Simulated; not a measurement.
# The self-interstitial Al_i (6-fold void) in SrAl2S4 (Cccm) at charge +3, part 2 of 2

How does the lattice of SrAl2S4 (Cccm) respond to Al_i (6-fold void) at charge +3, and which states lie at the filling edge? The model is a cell of 56 host atoms with 1 Al put in.

Plane-wave PAW DFT, PBEsol and LDA; relaxation and single points of a defect supercell at fixed charge in a uniform background.

So far: The starting structure; Relaxation, PBEsol.

## (3) Single point on the relaxed structure

Level of this step: plane-wave PAW DFT, PBEsol; single point of a charged defect supercell on the structure relaxed with PBEsol.

The relaxed structure is kept and the sampling changed to a 2×2×2 shifted mesh. This run also reports how far each state near the gap is spread.

The sampling is now a 2×2×2 shifted mesh.

File qp3.point/input.yaml:

```yaml
crystal:
  checkpoint: "../qp3.relax.run"
  host: checkpoint
total_charge: 3
basis:
  ecutwfc: 420
  xc_grid: 2
hamiltonian:
  xc: pbesol
kpoints:
  mp_grid: { grid: [2, 2, 2], shift: [0.5, 0.5, 0.5] }
scf:
  occupations: { method: fermi_dirac, width: 0.01 }
  max_iter: 60
output:
  forces: true
  eigenvalues: true
  charged_corrections:
    epsilon: [5.15, 4.65, 4.64]
    static_epsilon: [9.32, 8.46, 7.92]
    defect_position: [0.356364, 0.370336, 0.129664]
  eigenstates: { localisation: true }
  populations: true
  band_densities: [{ bands: [v1, v1] }, { bands: [c1, c1] }]
  write_density: true
  write_potential: true
  volumetric_format: npy
checkpoint:
  read: "../qp3.relax.run"
  write: "../qp3.point.run"
  compress: false
  write_wavefunctions: false
  write_every: 100000
```

Run with:

```sh
$ dft run input.yaml --threads 4 --pin off --max-ram 7536MiB --backend cpu --events-out ev --progress --plain --runs-dir out
```

Numbers of over 12 decimals in the logs are rounded to 6 here.

Output:

```text
[...]
crystal.checkpoint: the structure is that of <dir>, a `relax` run, at its step 12: its result, under pbesol at a charge of 3 e; 57 atoms read, 0 with a starting moment; crystal.structure_sha256 for this input is
[...]
Crystal: 57 atoms, lattice volume = 1277.713 Å³
Basis set: ecut = 420 eV, 24919 PW (Γ), exchange–correlation on 200×162×160 points (8 copies of the dense FFT grid, shifted against one another)
Bands: 217, of which v1, the nominal top of the filled ones, is band 160 counted from 1 (159 counted from 0)
Symmetry: 1 space group operations
[...]
k-points: 4 of 8 (time reversal used)
[...]
Stability of the state it starts from, as read at its close in the unpolarized treatment: not read negative (Ritz values of 1 − χ₀K, real part plus size of imaginary part, from 1.1 to 1.5, by its mixing steps under no symmetry)
[...]
iter 1 solved again at ethr=6.20e-7 eV; its pass at ethr=3.10e-3 eV (dr2=1.98e-3 eV) is discarded
[...]
SCF iter   6: F=-65271.243820 eV  HF=-65271.243820 eV  |F-HF|=2.45e-8  |Δ(HF+E_count)|=   2.46e-7  Δρ=8.51e-7  dr2=2.57e-8  ethr=3.13e-11  ⟨swp⟩=14.5  Hψ=7067  notcnv=0
SCF 1 converged in 6 iterations: F = -65271.243820 eV  dr2 = 2.57e-8
[...]
SCF converged after 6 iterations
Free energy (F): -65271.243820 eV
[...]
Internal energy: -65271.243820 eV  (E = F + TS)
E sigma→0 (E₀):  -65271.243820 eV
Fermi energy:    5.680131 eV
[...]
--- Forces (eV/Å), atoms counted from 1 ---
  atom   1  Sr     0.00337246    -0.00388336    -0.01077278
  atom   2  Sr    -0.00080698     0.00207099    -0.00511497
  [... 2 atoms left out ...]
  atom   5  Sr     0.00458620     0.00277359     0.01370238
  [... 2 atoms left out ...]
  atom   8  Sr     0.00550155     0.00104464     0.00711420
  [... 16 atoms left out ...]
  atom  25  S      0.00489604     0.00622490    -0.00324642
  [... 7 atoms left out ...]
  atom  33  S      0.02087177    -0.00696483    -0.01078685
  [... 3 atoms left out ...]
  atom  37  S     -0.02715028    -0.00787562    -0.01254372
  [... 11 atoms left out ...]
  atom  49  S      0.04289560     0.00163813     0.00540760
  [... 1 atom left out ...]
  atom  51  S     -0.00456209    -0.00394571     0.00403007
  [... 1 atom left out ...]
  atom  53  S     -0.02925825     0.00294035    -0.01701518
  atom  54  S     -0.01949959    -0.01001182    -0.01913649
  [... 2 atoms left out ...]
  atom  57  Al    -0.00834082     0.00286426    -0.00916798
  max |Σ_I F_I| component: 1.07e-5 eV/Å
[...]
F Makov-Payne    = n/a  (the rows are of the electrons' constant alone; dft place-levels tells what screens the charge)
[...]
--- Band table (eV) ---
[...]
[... further k-points left out ...]
--- Löwdin populations: 57 sites ---
  site symbol       q [e]
     0     Sr      8.3091
     1     Sr      8.3027
  [... 2 atoms left out ...]
     4     Sr      8.3121
  [... 2 atoms left out ...]
     7     Sr      8.3121
  [... 16 atoms left out ...]
    24      S      6.5596
  [... 7 atoms left out ...]
    32      S      6.3876
  [... 3 atoms left out ...]
    36      S      6.3873
  [... 11 atoms left out ...]
    48      S      6.3671
  [... 1 atom left out ...]
    50      S      6.3679
  [... 1 atom left out ...]
    52      S      6.5418
    53      S      6.5417
  [... 2 atoms left out ...]
    56     Al      2.3981
  spilling = 0.012029 (of n_electrons = 320.000000)
--- Band densities, each state counted as filled ---
  window                                       electrons  max residual (eV)  cut levels
  bands: [v1, v1]                               2.000000             1.8e-9           0
  bands: [c1, c1]                               2.000000             1.9e-4           0
```

It took 83 s on 4 threads of Arm Neoverse V1, shared host; peak memory 4.8 GiB.

In the SCF lines HF is the Harris–Foulkes energy and dr2 the Hartree energy of the density residual, in eV; the loop may stop once dr2 is under the threshold and the program's other checks hold. Hψ counts applications of the Hamiltonian.

Under PBEsol at a 2×2×2 shifted mesh the largest force component on this structure is 0.04 eV/Å.

From eigenstates.tsv, first k-point; energies on the run's zero. The participation number counts the atoms that a state is spread over, of 57; bands count from 0.

```
spin  band  energy (eV)  occupation  participation  largest share on  share
both   154        4.269        2.00           29.4               S39   0.06
both   155        4.311        2.00           23.9               S45   0.07
both   156        4.397        2.00           26.5               S26   0.08
both   157        4.435        2.00           30.1               S35   0.06
both   158        4.482        2.00           30.8               S35   0.06
both   159        4.678        2.00           19.7               S25   0.07
both   160        6.659        0.00            6.0              Al57   0.37
both   161        7.947        0.00           14.8              Al57   0.16
both   162        8.286        0.00           23.2              Al57   0.14
both   163        8.426        0.00           34.2              Al57   0.05
both   164        8.560        0.00           40.0              Al21   0.06
```

Under PBEsol at the first k-point of a 2×2×2 shifted mesh, the highest filled state is spread over 20 of 57 atoms, and the lowest empty one, 1.98 eV above it, is spread over 6 of 57 atoms.

Valence electrons by atom (Löwdin), nearest atoms first, with the excess over far atoms of the same element, which can also hold differences between inequivalent host sites (the log counts sites from 0):

```
atom  distance from the centre (Å)  electrons  excess
Al57                          1.25      2.398  -0.037
 S49                          2.32      6.367  -0.172
 S51                          2.57      6.368  -0.171
 S54                          3.01      6.542   0.003
 S33                          3.11      6.388  -0.151
 S37                          3.19      6.387  -0.151
 S53                          3.24      6.542   0.003
 S25                          3.31      6.560   0.021
```

Smooth density of the highest filled band in the ab plane at fractional z = 0.130, through the centre, with atoms of Sr and Al and S within 0.45 Å of it.

Ten even steps from '0' (0.00 × 1e-2 Å⁻³) to '9' (4.54 × 1e-2 Å⁻³), each cell a mean:
```
00000001100000000000000000000000000000000
00000000000000000000000000000000000000000
00000000000000000000000000000000000000000
00000000000000000000000000000000000000000
00000001110000000000000000000000000000000
00000001232110000000000000000000000000000
00000000134223210000000000000011000000000
00000000013227831000111100000012210000000
00000000000137962000134311000001221000000
00000000000012442100024521210000011000000
00000010000000011000002321331000000000000
00000000000000000000000111232100000000000
00000000000000000000000000011100000000000
00000000000000000000000000000000000000000
00000000000000000000000000000000000000000
00000000000000000000000000000000000000000
00000000000000000000000000001100000000000
00000000000000000000000000001221110000000
10000000000000000000000000000121143100000
23210000000000000000000000000011169510000
25642100000000000000000000000000138831000
13652210000000000000000000000000012431000
00221232100000000000000000000000000000000
00000122100000000000000000000000000000000
```
Columns run along a (14.7 Å), rows up along b (12.0 Å). Atoms in or near the plane, at fractional coordinates: Sr at (0.38, 0.86), Sr at (0.86, 0.38), Al at (0.12, 0.88), Al at (0.61, 0.38), Al at (0.12, 0.36), Al at (0.62, 0.88), S at (0.32, 0.68), S at (0.82, 0.18), S at (0.09, 0.09), S at (0.58, 0.58), S at (0.13, 0.53), S at (0.53, 0.13).

Smooth density of the lowest empty band in the ab plane at fractional z = 0.130, through the centre, with atoms of Sr and Al and S within 0.45 Å of it.

Values in Å⁻³, 13 rows by 16 columns, each cell a mean:
```
0.00 0.00 0.00 0.00 0.00 0.00 0.00 0.00 0.00 0.01 0.03 0.01 0.00 0.00 0.00 0.00
0.00 0.00 0.00 0.00 0.00 0.00 0.00 0.00 0.00 0.00 0.01 0.01 0.00 0.00 0.00 0.00
0.00 0.00 0.00 0.00 0.00 0.00 0.00 0.00 0.00 0.00 0.00 0.00 0.00 0.00 0.00 0.00
0.00 0.00 0.00 0.00 0.00 0.00 0.00 0.00 0.00 0.00 0.00 0.00 0.01 0.00 0.00 0.00
0.01 0.00 0.00 0.00 0.00 0.00 0.00 0.00 0.00 0.00 0.00 0.00 0.00 0.00 0.00 0.01
0.02 0.02 0.01 0.01 0.00 0.00 0.00 0.00 0.00 0.00 0.00 0.00 0.00 0.00 0.00 0.00
0.01 0.01 0.01 0.02 0.01 0.01 0.00 0.00 0.00 0.00 0.00 0.00 0.00 0.00 0.00 0.00
0.00 0.00 0.01 0.01 0.04 0.08 0.03 0.00 0.00 0.00 0.00 0.00 0.00 0.00 0.00 0.00
0.00 0.00 0.00 0.00 0.04 0.17 0.12 0.01 0.00 0.00 0.00 0.00 0.00 0.00 0.00 0.00
0.00 0.00 0.00 0.00 0.00 0.05 0.10 0.02 0.00 0.00 0.00 0.00 0.00 0.00 0.00 0.00
0.00 0.00 0.00 0.00 0.01 0.01 0.01 0.01 0.04 0.01 0.00 0.00 0.00 0.00 0.00 0.00
0.00 0.00 0.00 0.00 0.01 0.00 0.00 0.01 0.04 0.01 0.00 0.00 0.00 0.00 0.00 0.00
0.00 0.00 0.00 0.00 0.00 0.00 0.00 0.00 0.00 0.02 0.02 0.00 0.00 0.00 0.00 0.00
```
Columns run along a (14.7 Å), rows up along b (12.0 Å). Atoms in or near the plane, at fractional coordinates: Sr at (0.38, 0.86), Sr at (0.86, 0.38), Al at (0.12, 0.88), Al at (0.61, 0.38), Al at (0.12, 0.36), Al at (0.62, 0.88), S at (0.32, 0.68), S at (0.82, 0.18), S at (0.09, 0.09), S at (0.58, 0.58), S at (0.13, 0.53), S at (0.53, 0.13).

Valence density in the ab plane at fractional z = 0.130, through the centre, with atoms of Sr and Al and S within 0.45 Å of it. It is the smooth field of the valence electrons, not physical close to the nuclei.

Ten even steps from '0' (0.0 e/Å³) to '9' (2.6 e/Å³), each cell a mean:
```
00001221100012100000000000000000000000000
00000010000137852000000000000000000000000
00000000000028988300000000000000000000000
00000000000003889830000000000000000000000
00000001111100268741000000001111000000000
00000000123321012221000000001122210000000
00000000124433100000000000000123432000000
00000000013433310000011110000012443200000
00000000001234421000023432100001233210000
00012221000012221000013433310000011110000
00013443100000000000001333431000000000000
00012444310000000000000134431000000000000
00001234321000000000000012211001244200000
00000112221000000000000000110001489951000
00000001111000000000000000000000169696100
00000000000000000000000000000000026999410
00000000111000000000000000001111001255310
00000001122111000000000000001233210001100
00000000123332100011211000000134332100000
11211000013443210012333210000023334200000
12443200001344310001343431000001344310000
02333421000123310000134442000000112210000
01233342000001110000012332100000000000000
00123432100000000000001111100000000000000
```
Columns run along a (14.7 Å), rows up along b (12.0 Å). Atoms in or near the plane, at fractional coordinates: Sr at (0.38, 0.86), Sr at (0.86, 0.38), Al at (0.12, 0.88), Al at (0.61, 0.38), Al at (0.12, 0.36), Al at (0.62, 0.88), S at (0.32, 0.68), S at (0.82, 0.18), S at (0.09, 0.09), S at (0.58, 0.58), S at (0.13, 0.53), S at (0.53, 0.13).

## (4) Levels and charges at this geometry, LDA

LDA on the same structure is run to see how far the result rests on the functional, though not on the errors that semilocal functionals share; the sampling changes too, to one point at (¼, ¼, ¼), so differences hold both changes. This run also reports how far each state near the gap is spread.

The sampling is now one point at (¼, ¼, ¼).

qp3.lda/input.yaml, as its differences from qp3.point/input.yaml of step 3:

```diff
@@ -8,5 +8,5 @@
 hamiltonian:
-  xc: pbesol
+  xc: lda
 kpoints:
-  mp_grid: { grid: [2, 2, 2], shift: [0.5, 0.5, 0.5] }
+  mp_grid: { grid: [1, 1, 1], shift: [0.25, 0.25, 0.25] }
 scf:
@@ -28,4 +28,3 @@
 checkpoint:
-  read: "../qp3.relax.run"
-  write: "../qp3.point.run"
+  write: "../qp3.lda.run"
   compress: false
```

Output:

```text
[...]
Crystal: 57 atoms, lattice volume = 1277.713 Å³
Basis set: ecut = 420 eV, 24919 PW (Γ), exchange–correlation on 200×162×160 points (8 copies of the dense FFT grid, shifted against one another)
Bands: 217, of which v1, the nominal top of the filled ones, is band 160 counted from 1 (159 counted from 0)
Symmetry: 1 space group operations
[...]
k-points: 1
[...]
SCF iter   1: F=—  HF=-64199.635418 eV  |F-HF|=—  |Δ(HF+E_count)|=         —  Δρ=7.57e-3  dr2=1.90e0  ethr=1.77e-3  ⟨swp⟩=8.0  Hψ=1138  notcnv=0  defer=36
[...]
SCF iter   9: F=-64198.926481 eV  HF=-64198.926481 eV  |F-HF|=1.55e-8  |Δ(HF+E_count)|=   9.56e-8  Δρ=1.20e-6  dr2=4.13e-8  ethr=3.13e-11  ⟨swp⟩=21.0  Hψ=2167  notcnv=0
SCF 1 converged in 9 iterations: F = -64198.926481 eV  dr2 = 4.13e-8
[...]
SCF converged after 9 iterations
Free energy (F): -64198.926481 eV
[...]
[... 2 atoms left out ...]
  atom  57  Al    -0.00552829     0.00602695    -0.08036598
  max |Σ_I F_I| component: 3.20e-5 eV/Å
[...]
--- Band table (eV) ---
[...]
--- Löwdin populations: 57 sites ---
  site symbol       q [e]
     0     Sr      8.3115
     1     Sr      8.3062
  [... 2 atoms left out ...]
     4     Sr      8.3141
  [... 2 atoms left out ...]
     7     Sr      8.3146
  [... 16 atoms left out ...]
    24      S      6.5524
  [... 7 atoms left out ...]
    32      S      6.3795
  [... 3 atoms left out ...]
    36      S      6.3792
  [... 11 atoms left out ...]
    48      S      6.3569
  [... 1 atom left out ...]
    50      S      6.3591
  [... 1 atom left out ...]
    52      S      6.5339
    53      S      6.5343
  [... 2 atoms left out ...]
    56     Al      2.4113
  spilling = 0.012158 (of n_electrons = 320.000000)
--- Band densities, each state counted as filled ---
  window                                       electrons  max residual (eV)  cut levels
  bands: [v1, v1]                               2.000000             1.0e-9           0
  bands: [c1, c1]                               2.000000             2.9e-4           0
[key lines of the parts left out:]
Fermi energy:    5.490532 eV
```

Run time: 23 s. Hardware: 4 threads; peak memory 1.7 GiB; 90 s of CPU time.

Under LDA at one point at (¼, ¼, ¼) the largest force component on this structure is 0.15 eV/Å, so it isn't at rest in these settings.

Under LDA at one point at (¼, ¼, ¼), the highest filled state is spread over 20 of 57 atoms, and the lowest empty one, 1.91 eV above it, is spread over 6 of 57 atoms.

Smooth density of the highest filled band in the ab plane at fractional z = 0.130, through the centre, with atoms of Sr and Al and S within 0.45 Å of it.

Ten even steps from '0' (0.000 Å⁻³) to '9' (0.069 Å⁻³), each cell a mean:
```
00000001100000000000000000000000000000000
00000000000000000000000000000000000000000
00000000000000000000000000000000000000000
00000000000000000000000000000000000000000
00000001210000000000000000000000000000000
00000001242000000000000000000000000000000
00000000134102100000000000000000000000000
00000000011016730000122100000000000000000
00000000000016962000025410000000000000000
00000000000001442100013410000000000000000
00000000000000011000000100221000000000000
00000000000000000000000000232000000000000
00000000000000000000000000011000000000000
00000000000000000000000000000000000000000
00000000000000000000000000000000000000000
00000000000000000000000000000000000000000
00000000000000000000000000011100000000000
00000000000000000000000000001331000000000
00000000000000000000000000000232022100000
22100000000000000000000000000010047510000
25520000000000000000000000000000038831000
13530110000000000000000000000000003431000
00110242100000000000000000000000000010000
00000133200000000000000000000000000000000
```
Columns run along a (14.7 Å), rows up along b (12.0 Å). Atoms in or near the plane, at fractional coordinates: Sr at (0.38, 0.86), Sr at (0.86, 0.38), Al at (0.12, 0.88), Al at (0.61, 0.38), Al at (0.12, 0.36), Al at (0.62, 0.88), S at (0.32, 0.68), S at (0.82, 0.18), S at (0.09, 0.09), S at (0.58, 0.58), S at (0.13, 0.53), S at (0.53, 0.13).

From the caveats of place-levels on the PBEsol run of this state at a 2×2×2 shifted mesh, each cut to its opening words:

- charge +3: it parts from the run at its places by a charge that spreads by about 2.2 Å along one vector (1.6 Å or more is wide), by its potential at epsilon [5.15, 4.65, [...]
- charge +3: its alignment with the host at atomic sites is doubtful: the mean over the far sites moves by -0.1166 eV from their farther parts to their nearer, more than [...]
- charge +3: its displacements don't fall off away from the defect: farther atoms stand 0.082 Å off the host's places

## (5) Outcome

```
charge                                                                  : +3
total moment                                                            : none, the run has no spin polarisation
energy gained in the first finished relaxation of this state as set up  : 3.63 eV, from the start as set up
largest displacement from the places given at the start (PBEsol)        : 1.25 Å
neighbours of Al57 (PBEsol)                                             : S 2.27, S 2.27, S 2.39, S 2.39, Al 2.97, Al 2.97 Å
highest filled state at the first k-point (PBEsol, 2×2×2 shifted mesh)  : spread over 20 of 57 atoms
lowest empty state at the first k-point (PBEsol, 2×2×2 shifted mesh)    : 1.98 eV above it, spread over 6 of 57 atoms
highest filled state at the first k-point (LDA, one point at (¼, ¼, ¼)) : spread over 20 of 57 atoms
lowest empty state at the first k-point (LDA, one point at (¼, ¼, ¼))   : 1.91 eV above it, spread over 6 of 57 atoms
```

At charge +3 the cell relaxes by 3.63 eV from its start (a figure that depends in part on that start) in its first finished relaxation; after the last one (PBEsol) atoms stand up to 1.25 Å from the places given at the start; at the first k-point (PBEsol, 2×2×2 shifted mesh) the highest filled state is spread over 20 of 57 atoms and the lowest empty one lies 1.98 eV above it. place-levels (PBEsol) holds charge +3 at 0 μB, and puts (+3/+2) at 0.49 eV above the valence top, with a gap of 3.80 eV. The energy fell by 3.635 eV from the randomly displaced start; against the sites as typed, Al57 ends farthest off, by 1.25 Å, once the mean shift is taken out. Al57 ends 1.25 Å from where it was put, so the defect's name tells the start alone. Against a neutral run at the same places, place-levels reads the difference in charge as wide (2.19 Å where it is widest against the cell, wide from 1.60 Å); the carrier so read can be that of either run. What this leaves open (PBEsol results): PBEsol makes the gap too small and tends to spread out bound carriers.

[Logs are printed without paths, hosts, clocks, repeated set-up lines and the standing remarks that a program may print on its own settings, such as how far it seeks lower states.]

[Hosts, paths, dates, database ids (printed as entryN), source tags and the programs' standing remarks are cut or masked in the printed files.]

[A defect's name tells the site on which it was built; relaxed atoms can leave that site.]

[For some hosts the program warned that the k-mesh of the response run may be too coarse for force constants and the static dielectric constant; such warnings are not shown here.]
